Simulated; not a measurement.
# AgBr (Fm-3m): phonons at finite temperature, part 2 of 2

Wanted: self-consistent phonon frequencies, thermal pressure and a stability verdict for AgBr.

DFT LDA, scalar-relativistic, plane waves, PAW; PAW set soft_1.

So far. Step 2 (Probe on a coarse mesh): The start is under -4.2 GPa at this level and looks like an insulator or semiconductor on this mesh. Step 4 (Tight relaxation): The residual pressure is -8.7e-5 GPa, small enough for phonons. The relaxed cell has a = 5.584 Å (conventional setting).

The database entry behind the starting cell differs from later determinations by our own check (about 0.6 % short of the room-temperature cell), so it need not match the best structure at ambient conditions.

### 5. Sampling the crystal at temperature

Harmonic theory ignores how far atoms move; here frames sampled at temperature supply the forces, and the run stops at an error target or a frame limit.

input.yaml

```yaml
crystal:
  lattice:
    - [0.0, 2.7921184962, 2.7921184962]
    - [2.7921184962, 0.0, 2.7921184962]
    - [2.7921184962, 2.7921184962, 0.0]
  atoms:
    - { symbol: Ag, position: [0.0, 0.0, 0.0] }
    - { symbol: Br, position: [0.5, 0.5, 0.5] }
kpoints:
  mp_grid: { grid: [6, 6, 6] }
hamiltonian:
  xc: lda
  pseudopotentials: { kind: paw, paw: { folder: soft_1 }, xc_functional: pbe }
scf:
  occupations: { method: fixed }
  lower_state_search: "off"
output:
  stress: true
  eigenvalues: true
phonons:
  method: fd
  dielectric: false
  supercell: [2, 2, 2]
  temperatures: { t_max: 1000, t_step: 50 }
  qpath:
    path:
      - [[0.0, 0.0, 0.0], [0.5, 0.0, 0.5], [0.625, 0.25, 0.625]]
      - [[0.375, 0.375, 0.75], [0.0, 0.0, 0.0], [0.5, 0.5, 0.5], [0.5, 0.25, 0.75], [0.5, 0.0, 0.5]]
    npoints: 10
  self_consistent:
    temperatures: [100.0, 300.0]
    max_frames: 96
    max_frequency_error: 3.0
```

The run is started by

```
> dft run input.yaml --threads 8 --pin off --max-ram 16384MiB --backend cpu --events-out ev --progress --plain --runs-dir out
```

Numbers of over 12 decimals in the logs are rounded to 6 here.

The program printed:

```text
[...]
Crystal: 16 atoms, lattice volume = 348.274 Å³
Basis set: ecut = 420 eV, 6855 PW (Γ)
Bands: 125, of which v1, the nominal top of the filled ones, is band 104 counted from 1 (103 counted from 0)
Symmetry: 384 space group operations
k-points: 4 of 27
[...]
SCF iter   1: F=—  HF=-81220.229083 eV  |F-HF|=—  |Δ(HF+E_count)|=         —  Δρ=3.19e-8  dr2=2.77e-12  ethr=1.00e-12  ⟨swp⟩=3.0  Hψ=1260  notcnv=0
[...]
SCF iter   2: F=-81220.229083 eV  HF=-81220.229083 eV  |F-HF|=0.00e0  |Δ(HF+E_count)|=  1.46e-11  Δρ=1.01e-8  dr2=1.56e-13  ethr=1.00e-12  ⟨swp⟩=3.0  Hψ=1128  notcnv=0
SCF 1 converged in 2 iterations: F = -81220.229083 eV  dr2 = 1.56e-13
[...]
Symmetry: 8 space group operations
k-points: 6 of 27 (time reversal used)
[...]
SCF iter   7: F=-81220.229076 eV  HF=-81220.229076 eV  |F-HF|=1.46e-11  |Δ(HF+E_count)|=  1.46e-11  Δρ=3.82e-8  dr2=5.06e-12  ethr=1.00e-12  ⟨swp⟩=5.0  Hψ=3028  notcnv=0
SCF 2 converged in 7 iterations: F = -81220.229076 eV  dr2 = 5.06e-12
[...]
SCF iter   7: F=-81220.229075 eV  HF=-81220.229075 eV  |F-HF|=2.91e-11  |Δ(HF+E_count)|=  2.91e-11  Δρ=2.22e-8  dr2=1.41e-12  ethr=1.00e-12  ⟨swp⟩=5.0  Hψ=3012  notcnv=0
SCF 3 converged in 7 iterations: F = -81220.229075 eV  dr2 = 1.41e-12
[...]
── the supercell at rest and the probe, ahead of the frames of phonons at temperature ──
Symmetry: 1 space group operations
k-points: 14 of 27 (time reversal used)
[...]
SCF iter   1: F=—  HF=-81222.517995 eV  |F-HF|=—  |Δ(HF+E_count)|=         —  Δρ=3.81e-2  dr2=7.04e0  ethr=3.10e-3  ⟨swp⟩=4.9  Hψ=4921  notcnv=0  defer=208
[...]
SCF iter  10: F=-81220.229083 eV  HF=-81220.229083 eV  |F-HF|=4.37e-11  |Δ(HF+E_count)|=  2.18e-10  Δρ=1.98e-7  dr2=1.06e-10  ethr=1.00e-12  ⟨swp⟩=3.0  Hψ=4718  notcnv=0
SCF 1 converged in 10 iterations: F = -81220.229083 eV  dr2 = 1.06e-10
SCF iter   1: F=—  HF=-81222.517151 eV  |F-HF|=—  |Δ(HF+E_count)|=         —  Δρ=3.81e-2  dr2=7.04e0  ethr=3.10e-3  ⟨swp⟩=4.9  Hψ=4923  notcnv=0  defer=209
[...]
SCF iter  10: F=-81220.228491 eV  HF=-81220.228491 eV  |F-HF|=2.91e-11  |Δ(HF+E_count)|=  5.82e-11  Δρ=1.73e-7  dr2=8.50e-11  ethr=1.00e-12  ⟨swp⟩=3.0  Hψ=4718  notcnv=0
SCF 2 converged in 10 iterations: F = -81220.228491 eV  dr2 = 8.50e-11
[...]
── population 1 of phonons at temperature: 8 frames at 300 K, the first ──
── frame 1/8 of population 1 ──
[...]
SCF iter   1: F=—  HF=-81221.492637 eV  |F-HF|=—  |Δ(HF+E_count)|=         —  Δρ=3.75e-2  dr2=7.34e0  ethr=3.10e-3  ⟨swp⟩=4.9  Hψ=4916  notcnv=0  defer=239
[...]
SCF iter  11: F=-81219.167005 eV  HF=-81219.167005 eV  |F-HF|=2.33e-10  |Δ(HF+E_count)|=  9.90e-10  Δρ=3.82e-7  dr2=6.31e-10  ethr=1.00e-12  ⟨swp⟩=4.0  Hψ=5328  notcnv=0
SCF 1 converged in 11 iterations: F = -81219.167005 eV  dr2 = 6.31e-10
[...]
── frame 2/8 of population 1 ──
[...]
SCF 1 converged in 11 iterations: F = -81219.428045 eV  dr2 = 6.55e-10
[...]
── frame 3/8 of population 1 ──
[...]
SCF 1 converged in 11 iterations: F = -81219.461056 eV  dr2 = 4.68e-10
── frame 4/8 of population 1 ──
[...]
SCF 1 converged in 11 iterations: F = -81219.536377 eV  dr2 = 5.24e-10
── frame 6/8 of population 4 ──
[...]
SCF 1 converged in 11 iterations: F = -81219.476208 eV  dr2 = 6.87e-10
── frame 7/8 of population 4 ──
SCF iter   1: F=—  HF=-81222.066683 eV  |F-HF|=—  |Δ(HF+E_count)|=         —  Δρ=3.89e-2  dr2=9.77e0  ethr=3.10e-3  ⟨swp⟩=4.9  Hψ=4906  notcnv=0  defer=249
[...]
SCF iter  11: F=-81219.178650 eV  HF=-81219.178650 eV  |F-HF|=1.03e-9  |Δ(HF+E_count)|=  3.35e-10  Δρ=6.27e-7  dr2=1.21e-9  ethr=1.00e-12  ⟨swp⟩=4.0  Hψ=5661  notcnv=0
SCF 1 converged in 11 iterations: F = -81219.178650 eV  dr2 = 1.21e-9
── frame 8/8 of population 4 ──
SCF iter   1: F=—  HF=-81221.827439 eV  |F-HF|=—  |Δ(HF+E_count)|=         —  Δρ=3.80e-2  dr2=8.04e0  ethr=3.10e-3  ⟨swp⟩=4.9  Hψ=4906  notcnv=0  defer=255
[...]
SCF iter  11: F=-81219.307359 eV  HF=-81219.307359 eV  |F-HF|=2.18e-10  |Δ(HF+E_count)|=   1.12e-9  Δρ=3.69e-7  dr2=6.77e-10  ethr=1.00e-12  ⟨swp⟩=4.0  Hψ=5711  notcnv=0
SCF 1 converged in 11 iterations: F = -81219.307359 eV  dr2 = 6.77e-10
── population 5 of phonons at temperature: 3 frames at 300 K, configurations of the path integral where the fitted surface is uncertain ──
── frame 1/3 of population 5 ──
[...]
SCF iter   1: F=—  HF=-81222.980588 eV  |F-HF|=—  |Δ(HF+E_count)|=         —  Δρ=4.00e-2  dr2=1.20e1  ethr=3.10e-3  ⟨swp⟩=4.9  Hψ=5561  notcnv=0  defer=253
[...]
SCF iter  11: F=-81219.565294 eV  HF=-81219.565294 eV  |F-HF|=4.07e-10  |Δ(HF+E_count)|=   2.94e-9  Δρ=5.34e-7  dr2=1.19e-9  ethr=1.00e-12  ⟨swp⟩=2.4  Hψ=5906  notcnv=0
SCF 1 converged in 11 iterations: F = -81219.565294 eV  dr2 = 1.19e-9
── frame 2/3 of population 5 ──
SCF iter   1: F=—  HF=-81222.471363 eV  |F-HF|=—  |Δ(HF+E_count)|=         —  Δρ=3.88e-2  dr2=1.04e1  ethr=3.10e-3  ⟨swp⟩=4.9  Hψ=5223  notcnv=0  defer=256
[...]
SCF iter  11: F=-81219.420207 eV  HF=-81219.420207 eV  |F-HF|=4.07e-10  |Δ(HF+E_count)|=   4.80e-9  Δρ=5.62e-7  dr2=1.59e-9  ethr=1.00e-12  ⟨swp⟩=2.1  Hψ=6166  notcnv=0
SCF 1 converged in 11 iterations: F = -81219.420207 eV  dr2 = 1.59e-9
── frame 3/3 of population 5 ──
SCF iter   1: F=—  HF=-81222.858299 eV  |F-HF|=—  |Δ(HF+E_count)|=         —  Δρ=4.09e-2  dr2=1.28e1  ethr=3.10e-3  ⟨swp⟩=4.9  Hψ=5512  notcnv=0  defer=255
[...]
SCF iter  11: F=-81219.239225 eV  HF=-81219.239225 eV  |F-HF|=4.51e-10  |Δ(HF+E_count)|=   2.71e-9  Δρ=5.06e-7  dr2=1.15e-9  ethr=1.00e-12  ⟨swp⟩=2.4  Hψ=6082  notcnv=0
SCF 1 converged in 11 iterations: F = -81219.239225 eV  dr2 = 1.15e-9
SCF converged after 11 iterations
Free energy (F): -81219.239225 eV
[...]
Internal energy: -81219.239225 eV  (E = F + TS)
E sigma→0 (E₀):  -81219.239225 eV
Fermi energy:    9.259265 eV
[...]
--- Forces (eV/Å), atoms counted from 1 ---
  atom   1  Ag     1.02706989    -0.71910678     0.01514774
  atom   2  Br     0.34490956     0.36837318     0.00943956
  atom   3  Ag    -0.25647117     0.29475817    -0.30147637
  atom   4  Br    -0.30222599    -0.22635477    -0.14414616
  atom   5  Ag    -0.07598717    -0.45650195     0.12705301
  atom   6  Br    -0.37592618    -0.55799489     0.24424168
  atom   7  Ag    -0.03074575     0.14564579    -0.25242772
  atom   8  Br     0.38638513     0.39079485     0.32205018
  atom   9  Ag    -0.39898837     0.26027018     0.03599177
  atom  10  Br     0.25369253     0.15223525     0.07593581
  atom  11  Ag     0.07488299     0.06800164    -0.16005970
  atom  12  Br     0.23005377     0.01705780     0.14650257
  atom  13  Ag    -0.91718015     0.84746639    -0.05535826
  atom  14  Br    -0.03308081    -0.15656763     0.02642943
  atom  15  Ag    -0.05647179    -0.40225881    -0.02067352
  atom  16  Br     0.13008228    -0.02581668    -0.06865213
  max |Σ_I F_I| component: 2.10e-6 eV/Å
--- Stress (GPa, compression-positive) ---
        1.328116       0.121390       0.355704
        0.121390       0.964073       0.806518
        0.355704       0.806518      -0.300876
  P = ⅓ Tr σ = 0.6638 GPa (6.638 kbar)
--- Phonons: 2 displaced members + reference (amplitude 0.0025 Å, Σ member SCF iterations 14) ---
  symmetry images taken by strict's conditions (phonons.symmetry_images: auto; settled by no image being taken that strict refuses); asymmetry of the core-correction force 9.6e-14 eV/Å at the most on a site, 7.6e-13 eV/Å summed over every site of the supercell
  ASR residual: 9.075e-4 → 0.000e0 eV/Å²; symmetrization residual: 4.687e-5 eV/Å²
  largest component of a force at the reference: 1.0e-28 eV/Å
  ASR residual per site (eV/Å²): 9.08e-4 1.97e-5
  Γ frequencies (cm⁻¹): 0.00 0.00 0.00 96.46 96.46 96.46
  density of states and harmonic sums: on the 2×2×2 q-mesh (no non-analytic term)
  zero-point energy: 0.028452 eV/cell   skipped modes (ω ≤ 0): 3   left out of the sums: 6.25e-2 of the cell's modes: C_V's classical limit lies that fraction below 3 k_B per atom; for a crystal, a wire or a layer, F and S can be off by more, and a phonons.interpolated_qmesh denser along its periods is the remedy for the sampling
--- Phonons at temperature: the self-consistent harmonic approximation ---
  24 frames of 16 atoms (2×2×2 cells), in populations of 8, 8 at 300 K and 8 at 100 K: nothing lacks frames
  at 100 K
    the largest error of a frequency is 0.14 times what was asked for; the fitted model misses 3.9 % of the forces, every mode counted alike and far frames for less, of frames that it was not fitted to; the frames count as 7.9 of this Gaussian
    softest of the free energy's second derivatives: 29.64 ± 0.16 cm⁻¹ at q 0.5000 0.0000 0.5000; not told ahead of this temperature's last population
    the crystal stands in this phase at this temperature, as far as these wave vectors tell
    the ions' mean positions are those at rest
    free energy -10152.521799 ± 0.000046 eV a cell, of which vibrations 0.006836; entropy 45.692 ± 0.053 J/(mol·K) of cells
      by the supercell's own 45 modes alone, which lack the rigid motions: not to be laid beside figures on a mesh. There are none: the force constants hold no dipole–dipole term between the supercell's wave vectors
      the supercell's own free energy is the best Gaussian's, an upper bound on the crystal's: what lies beyond it on the fitted surface stands below, to be added
    pressure 0.5369 ± 0.0340 GPa; at rest 0.0386, so that the ions' motion makes +0.4983
      stress (GPa, positive in compression): xx 0.5369 ± 0.0340, yy 0.5369 ± 0.0340, zz 0.5369 ± 0.0340, yz 0.0000 ± 0.0000, xz 0.0000 ± 0.0000, xy -0.0000 ± 0.0000
[...]
beyond the Gaussian, in the hollow that it stands in and those that the ions reach from there, by exact statistics on the surface that is fitted to the frames (rings of 6 beads):
      free energy -0.001105 ± 0.000061 eV a cell
      leaving out a pair of frames, or group of many, changes the fitted energy by up to 0.03 k_B T, T the rings' temperature (one standard deviation); of these ± those of the frequencies lack the bias that few frames leave, and those of the mean squares the mean places' part of it
      pressure +0.0485 ± 0.0161 GPa; with it, by the rings' own mean, 0.5854 ± 0.0364, so that the ions' motion makes +0.5467: by the supercell's own 45 modes alone, as the Gaussian's
      mean square displacement, over the three axes, of site 1 from 0, Br, the most changed: 0.02477 ± 0.00020 Å², of which +0.00283 beyond the Gaussian's
      softest frequency by how far the rings' centres move (above zero always: no sign of whether the crystal stands): 29.39 ± 0.11 cm⁻¹ at q 0.5000 0.5000 0.0000
    frequencies (cm⁻¹; below zero: imaginary; ±: error) of the harmonic crystal, of the Gaussian, of the free energy's second derivatives, each in its own ascending order
      q 0.0000 0.0000 0.0000
            96.46      102.14 ±  0.23       94.29 ±  0.41
            96.46      102.14 ±  0.23       94.29 ±  0.41
            96.46      102.14 ±  0.23       94.29 ±  0.41
      q 0.0000 0.0000 0.5000, and 3 like it
            38.32       54.50 ±  0.17       48.87 ±  0.30
            38.32       54.50 ±  0.17       48.87 ±  0.30
            72.76       75.00 ±  0.13       69.23 ±  0.24
            72.76       75.00 ±  0.13       69.23 ±  0.24
           104.26      104.37 ±  0.24       99.14 ±  0.34
           142.68      145.50 ±  0.50      142.96 ±  0.52
      q 0.0000 0.5000 0.5000, and 2 like it
            31.13       30.42 ±  0.14       29.64 ±  0.16
            31.13       30.42 ±  0.14       29.64 ±  0.16
            49.91       48.14 ±  0.33       46.99 ±  0.33
           121.61      126.94 ±  0.19      120.69 ±  0.32
           121.61      126.94 ±  0.19      120.69 ±  0.32
           146.56      151.54 ±  0.62      146.38 ±  0.70
  at 300 K
[...]
the ions' mean positions are those at rest
[...]
pressure 1.0995 ± 0.0990 GPa; at rest 0.0386, so that the ions' motion makes +1.0609
[...]
in doubt beyond its ±: 0.29 ± 0.13 % of the trajectories left the reach of the fitted surface, and 0.00 % of the rings stand where its energy is uncertain
      11 configuration(s) of the rings are solved and fitted beside the frames
      free energy -0.006493 ± 0.006481 eV a cell
[...]
q 0.0000 0.0000 0.0000
            96.46      106.67 ±  0.56       90.53 ±  1.75
            96.46      106.67 ±  0.56       90.53 ±  1.75
            96.46      106.67 ±  0.56       90.53 ±  1.75
      q 0.0000 0.0000 0.5000, and 3 like it
            38.32       65.27 ±  0.50       51.09 ±  1.64
            38.32       65.27 ±  0.50       51.09 ±  1.64
            72.76       76.76 ±  0.34       65.01 ±  1.20
            72.76       76.76 ±  0.34       65.01 ±  1.20
           104.26      103.49 ±  0.35       92.27 ±  1.16
           142.68      148.42 ±  1.04      141.32 ±  1.49
      q 0.0000 0.5000 0.5000, and 2 like it
            31.13       28.47 ±  0.65       26.55 ±  0.84
            31.13       28.47 ±  0.65       26.55 ±  0.84
            49.91       44.15 ±  0.60       41.34 ±  0.77
           121.61      131.53 ±  0.54      118.82 ±  1.40
           121.61      131.53 ±  0.54      118.82 ±  1.40
           146.56      155.47 ±  0.53      145.08 ±  1.37
```

Wall time 7.4 min (8 threads of Arm Neoverse V1, shared host); peak memory 1.8 GiB; 57 min of CPU time.

This step gave:

```
point group                     : m-3m
frames solved                   : 35
pressure of the lattice at rest : 0.03861 GPa
```

100 K; each column in its own order of rank; one wavevector of each set of like ones; translations left out; no LO-TO term. Modes at 100K, by row:

```tsv
q1	q2	q3	rank	harmonic (cm⁻¹)	gaussian (cm⁻¹)	gaussian error (cm⁻¹)	hessian (cm⁻¹)	hessian error (cm⁻¹)	path integral (cm⁻¹)	path integral error (cm⁻¹)
0	0	0	1	96.5	102.1	0.2	94.3	0.4	94	0.5
0	0	0	2	96.5	102.1	0.2	94.3	0.4	94	0.5
0	0	0	3	96.5	102.1	0.2	94.3	0.4	94	0.5
0	0	0.5	1	38.3	54.5	0.2	48.9	0.3	49.2	0.2
0	0	0.5	2	38.3	54.5	0.2	48.9	0.3	49.2	0.2
0	0	0.5	3	72.8	75	0.1	69.2	0.2	68.2	0.2
0	0	0.5	4	72.8	75	0.1	69.2	0.2	68.2	0.2
0	0	0.5	5	104.3	104.4	0.2	99.1	0.3	98	0.4
0	0	0.5	6	142.7	145.5	0.5	143	0.5	142.9	0.6
0	0.5	0.5	1	31.1	30.4	0.1	29.6	0.2	29.4	0.1
0	0.5	0.5	2	31.1	30.4	0.1	29.6	0.2	29.4	0.1
0	0.5	0.5	3	49.9	48.1	0.3	47	0.3	46.4	0.3
0	0.5	0.5	4	121.6	126.9	0.2	120.7	0.3	119.9	0.4
0	0.5	0.5	5	121.6	126.9	0.2	120.7	0.3	119.9	0.4
0	0.5	0.5	6	146.6	151.5	0.6	146.4	0.7	145.6	0.6
```

300 K; each column in its own order of rank; one wavevector of each set of like ones; translations left out; no LO-TO term. Modes at 300K, by row:

```tsv
q1	q2	q3	rank	harmonic (cm⁻¹)	gaussian (cm⁻¹)	gaussian error (cm⁻¹)	hessian (cm⁻¹)	hessian error (cm⁻¹)	path integral (cm⁻¹)	path integral error (cm⁻¹)
0	0	0	1	96.5	106.7	0.6	90.5	1.8	83.4	3.6
0	0	0	2	96.5	106.7	0.6	90.5	1.8	83.4	3.6
0	0	0	3	96.5	106.7	0.6	90.5	1.8	83.4	3.6
0	0	0.5	1	38.3	65.3	0.5	51.1	1.6	51	0.9
0	0	0.5	2	38.3	65.3	0.5	51.1	1.6	51	0.9
0	0	0.5	3	72.8	76.8	0.3	65	1.2	58.5	2.1
0	0	0.5	4	72.8	76.8	0.3	65	1.2	58.5	2.1
0	0	0.5	5	104.3	103.5	0.4	92.3	1.2	82.7	1.4
0	0	0.5	6	142.7	148.4	1	141.3	1.5	138.9	1.1
0	0.5	0.5	1	31.1	28.5	0.6	26.6	0.8	23.2	0.5
0	0.5	0.5	2	31.1	28.5	0.6	26.6	0.8	23.2	0.5
0	0.5	0.5	3	49.9	44.1	0.6	41.3	0.8	34.3	1.2
0	0.5	0.5	4	121.6	131.5	0.5	118.8	1.4	113.5	1.6
0	0.5	0.5	5	121.6	131.5	0.5	118.8	1.4	113.5	1.6
0	0.5	0.5	6	146.6	155.5	0.5	145.1	1.4	142.2	1.6
```

By temperature, by row:

```tsv
T (K)	verdict	pressure (GPa)	error (GPa)	vibrational free energy (eV/cell)	entropy (J/mol-cell/K)	free energy beyond the Gaussian (eV/cell)	mean-square displacement of the first Ag, sum over three axes, rings (Å²)	rings doubtful
100	stable	0.5369	0.034	0.006836	45.69	-0.0011	0.02413	false
300	stable	1.1	0.099	-0.1445	92.62	-0.00649	0.1115	true
```

Table of lowest frequency on the supercell's wavevectors (translations apart) by temperature:

```tsv
temperature (K)	harmonic (cm⁻¹)	gaussian (cm⁻¹)	hessian (cm⁻¹)	path integral (cm⁻¹)
100.0	31.1	30.4	29.6	29.4
300.0	31.1	28.5	26.6	23.2
```

Free-energy Hessian at 300 K, interpolated by phonopy, no LO-TO term. Phonon branches along the path, in cm⁻¹:

```tsv
point	branch 1	branch 2	branch 3	branch 4	branch 5	branch 6
Γ	0	0	0	90	90	90
halfway	21	21	66	104	104	104
X	27	27	41	119	119	145
halfway	28	39	41	115	120	143
U	33	40	60	103	124	136
jump to K	33	40	60	103	124	136
halfway	24	47	66	77	106	114
Γ	0	0	0	90	90	90
halfway	29	29	70	82	82	116
L	51	51	65	65	92	141
halfway	41	43	74	84	110	137
W	37	37	69	99	130	130
halfway	30	41	48	111	122	140
X	27	27	41	119	119	145
```

The phonon branches as a text plot (rows in cm⁻¹):

```
    142 |          ******                       *****        ****
    136 |         *      **                    *     ***   **
    130 |                  *                            ****
    124 |               ********             **         *   **
    118 |       ** *****                    *          *      ***
    112 |       ***    **     ***                     *      **
    106 |     **         **     ***        *                *
    100 |    *                   ****    **          *   ***
     94 | ***                      ***  *       *****   *
     88 |*****             *         *******   *       *
     82 |                   ****   **       ***       *
     76 |                   **  ***          **      **
     70 |                  *                *  ** ***  *****
     63 |    ***              *****              *          *
     57 |       **       **   **           *
     51 |  **     *                **           ****
     45 |          **   *   **  *              *    ***      *
     39 |            *******             **  **       ***********
     33 |             *  ** **   **                        *** *
     27 | *       *******     **     *      *                 ***
     21 |     ****              *  **   *  *
     15 |    *                   **      **
      9 |  **                      ***  *
      3 |**                          ***
         Γ           X  U|K            Γ         L        W     X
```

The highest branch reaches 145 cm⁻¹ on this path, at X. No branch goes imaginary on this path.

### 6. What came out

```yaml
100_k: stable; softest mode 29.6 cm⁻¹ (harmonic 31.1); pressure 0.537 GPa
300_k: stable; softest mode 26.6 cm⁻¹ (harmonic 31.1); pressure 1.1 GPa
```

What this shows: At fixed cell AgBr is judged stable at 100 K and stable at 300 K. The crystal is harmonically stable on these wavevectors; at fixed cell its lowest frequency is 31.1 cm⁻¹ in the harmonic picture and 26.6 cm⁻¹ from the free energy at 300 K. At 300 K the largest relative shift among harmonically stable modes above 20 cm⁻¹ that exceeds three times its error is at q = (0, 0, 0.5): 38.3 cm⁻¹ becomes 51.1 ± 1.6 cm⁻¹, matching modes by rank. The pressure column includes 0.039 GPa of the lattice at rest on the supercell's coarser k-mesh; in the Gaussian the ions' motion adds +1.06 GPa at 300 K, from the supercell's own modes alone. The cell is held fixed, the 16-atom supercell samples only its own wavevectors, and LO–TO splitting and linewidths are not included; the verdicts are statistical. The program marks its path-integral figures as doubtful at some temperatures. The PAW files were made for PBE and are used here under another functional, for which the program regenerates the frozen cores. The cell of these runs is 8 % smaller in volume than the database cell; frequencies and all that rests on them shift with it.

[Logs are printed without paths, hosts, clocks, repeated set-up lines and the standing remarks that a program may print on its own settings, such as how far it seeks lower states.]

[Hosts, paths, dates, database ids (printed as entryN), source tags and the programs' standing remarks are cut or masked in the printed files.]

[A step with changed settings may run another functional than the one named; its input shows which.]
